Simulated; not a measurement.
**Magnetic state of GdN from several starts**

Wanted: the moments of GdN and the energy of each order that was tried.

Method: PBEsol with U = 6 eV on Gd f; plane-wave spin-polarised DFT, collinear, default PAW files, self-consistent single point.

Report form: the programs' logs are mostly left out.

In doubt: warnings of the run leave room for a lower electronic state (steps 3, 4), so energies may not be the lowest and differences between runs may mislead.

## Step 1: Starting point

The structure is cubic, space group Fm-3m (No. 225). Conventional cell: a = 4.977 Å, b = 4.977 Å, c = 4.977 Å, α = 90.00°, β = 90.00°, γ = 90.00°. Nearest to Gd lie 6 N at 2.49 Å. N has 6 Gd at 2.49 Å nearest. Farther neighbours and most contacts between anions are not listed.

## Step 2: Order 1, typed as ferro +

The first start has every moment pointing the same way.

Contents of input.yaml:

```yaml
crystal:
  lattice:
    - [0.0, 2.4884534714, 2.4884534714]
    - [2.4884534714, 0.0, 2.4884534714]
    - [2.4884534714, 2.4884534714, 0.0]
  atoms:
    - { symbol: Gd, position: [0.0, 0.0, 0.0], spin: 7.0 }
    - { symbol: "N", position: [0.5, 0.5, 0.5] }
magnetization:
  spin_polarized: true
kpoints:
  mp_grid: { grid: [10, 10, 10] }
hamiltonian:
  xc: pbesol
  hubbard:
    sites: [{ species: Gd, l: f, u_eff: 6.0 }]
    projectors: ortho-atomic
scf:
  occupations: { method: fermi_dirac, width: 0.1 }
checkpoint:
  write: ground.run
  compress: false
  write_wavefunctions: false
  write_every: 100000
```

On the command line:

```console
> dft run input.yaml --threads 4 --pin off --max-ram 8192MiB --backend cpu --events-out ev --progress --plain --runs-dir out
```

The job ended after 1.8 s (4 threads of Arm Neoverse V1, shared host; peak memory 0.38 GiB; 5.3 s of CPU time).

Site moment by atom:

| atom | site moment (μB) |
| --- | --- |
| Gd1 | 6.93 |
| N2 | -0.15 |

The run ends ferromagnetic, with moments up to 6.93 μB.

## Step 3: Order 2, typed as antiferro q=(0,1/2,1/2) +−

Wavevectors q are in fractions of the reciprocal vectors of the first cell as typed.

Opposed moments come next; the k mesh has the same density, so that energies compare.

The cell is doubled to 4 atoms to hold this order.

input.yaml, the sections that differ from step 2:

```yaml
crystal:
  lattice:
    - [0.0, 2.4884534714, 2.4884534714]
    - [4.9769069428, 0.0, 4.9769069428]
    - [4.9769069428, 2.4884534714, 2.4884534714]
  atoms:
    - { symbol: Gd, position: [0.0, 0.0, 0.0], spin: 7.0 }
    - { symbol: Gd, position: [0.0, 0.5, 0.0], spin: -7.0 }
    - { symbol: "N", position: [0.5, 0.0, 0.5] }
    - { symbol: "N", position: [0.5, 0.5, 0.5] }
kpoints:
  mp_grid: { grid: [10, 5, 10] }
# magnetization, hamiltonian, scf, checkpoint: as in step 2
```

Wall time 4.4 s (4 threads); peak memory 0.59 GiB.

Site moment by atom:

| atom | site moment (μB) |
| --- | --- |
| Gd1 | 6.91 |
| Gd2 | -6.91 |
| N3 | 0.05 |
| N4 | -0.05 |

The run ends antiferromagnetic, with moments up to 6.91 μB, 5.86 meV an atom above the first run in free energy.

## Step 4: Order 3, typed as antiferro q=(0,0,1/2) +−

The density is converged from the given moments; the state reached depends on that start.

The cell is doubled to 4 atoms to hold this order.

This run holds the same structure in another cell (b 7.038 → 3.519 Å, c 6.095 → 7.038 Å, α 30.0 → 60.0°, β 54.7 → 60.0°).

input.yaml, the sections that differ from step 3:

```yaml
crystal:
  lattice:
    - [0.0, 2.4884534714, 2.4884534714]
    - [2.4884534714, 0.0, 2.4884534714]
    - [4.9769069428, 4.9769069428, 0.0]
  atoms:
    - { symbol: Gd, position: [0.0, 0.0, 0.0], spin: 7.0 }
    - { symbol: Gd, position: [0.0, 0.0, 0.5], spin: -7.0 }
    - { symbol: "N", position: [0.5, 0.5, 0.25] }
    - { symbol: "N", position: [0.5, 0.5, 0.75] }
kpoints:
  mp_grid: { grid: [10, 10, 5] }
# magnetization, hamiltonian, scf, checkpoint: as in step 3
```

Elapsed: 4 s, on 4 threads; peak memory 0.58 GiB.

Site moment by atom:

| atom | site moment (μB) |
| --- | --- |
| Gd1 | 6.92 |
| Gd2 | -6.92 |
| N3 | 0.00 |
| N4 | 0.00 |

The run ends antiferromagnetic, with moments up to 6.92 μB, 5.42 meV an atom above the first run in free energy.

## Step 5: Energies of the orders

Lowest of the starts tried; no proof of the ground state. Ranking, by row:

| typed order | final state | order kept | energy over the lowest (meV an atom) | energy (meV a magnetic atom) | largest moment (μB) | net moment (μB a cell) | atoms |
| --- | --- | --- | --- | --- | --- | --- | --- |
| ferro + | ferromagnetic | yes | 0 | 0 | 6.929 | 6.998 | 2 |
| antiferro q=(0,0,1/2) +- | antiferromagnetic | yes | 5.422 | 10.84 | 6.92 | 0 | 4 |
| antiferro q=(0,1/2,1/2) +- | antiferromagnetic | yes | 5.862 | 11.72 | 6.914 | 0 | 4 |

## Step 6: Check by the couplings

Couplings from a run on the lowest state (constrained moments), the nearest shells, then any above a tenth of the largest J:

| pair | distance (Å) | mean J (meV) | range within the shell (meV) |
| --- | --- | --- | --- |
| Gd–Gd | 3.52 | 0.667 | 0 |
| Gd–Gd | 4.98 | 0.120 | 0 |
| Gd–Gd | 6.10 | 0.0108 | 0 |
| Gd–Gd | 7.04 | 0.0342 | 0 |
| Gd–Gd | 7.87 | 0.0210 | 0 |
| Gd–Gd | 8.62 | 0.00156 | 0 |
| Gd–Gd | 9.31 | 0.00212 | 0 |
| Gd–Gd | 9.95 | 0.00777 | 0 |

With E = −Σ J e·e over ordered pairs, summed pair by pair out to 11.13 Å, the orders cost (meV a magnetic atom):

| typed order | self-consistent | from the couplings |
| --- | --- | --- |
| ferro + | 0.0 | 0.0 |
| antiferro q=(0,0,1/2) +- | 10.8 | 10.7 |
| antiferro q=(0,1/2,1/2) +- | 11.7 | 12.0 |

## Step 7: Results

| Item | Value |
| --- | --- |
| lowest state found | ferromagnetic (typed ferro +) |
| largest site moment in that state | 6.93 μB |
| net moment a cell in that state | 7 μB |
| next state | antiferromagnetic, 10.8 meV a magnetic atom higher |

**Reading.** Of the runs that finished, the ferromagnetic state from the start «ferro +» lies lowest, with moments up to 6.93 μB, 11 meV a magnetic atom below the next, an antiferromagnetic state. The moments on Gd change by no more than 1 % between the orders, so they keep their size. The couplings rank the orders as the self-consistent runs do; the largest miss is 0.281 meV, on an order at 11.7 meV.

Caveats: Only free energies at a smearing of 0.1 eV are compared; with states at the Fermi level the differences shift at zero width. Only 3 distinct collinear end states were compared; further patterns, canted and longer-period orders are not in the ranking. The cell is a computed entry of a database, at its computed volume; whether it is the phase that this substance takes at low temperature was not checked, so the results belong to this structure alone. The 4f shell is half filled, so it carries no orbital moment to first order.

[Logs and program files are shortened in this print: banners, set-up blocks, solver, clock and traceback lines can be left out without a mark of their own.]

[Logs are printed without paths, hosts, clocks, repeated set-up lines and the standing remarks that a program may print on its own settings, such as how far it seeks lower states.]

[Hosts, paths, dates, database ids (printed as entryN), source tags and the programs' standing remarks are cut or masked in the printed files.]

[Where a cell is said to come from a database of computed structures, the database is the Materials Project.]
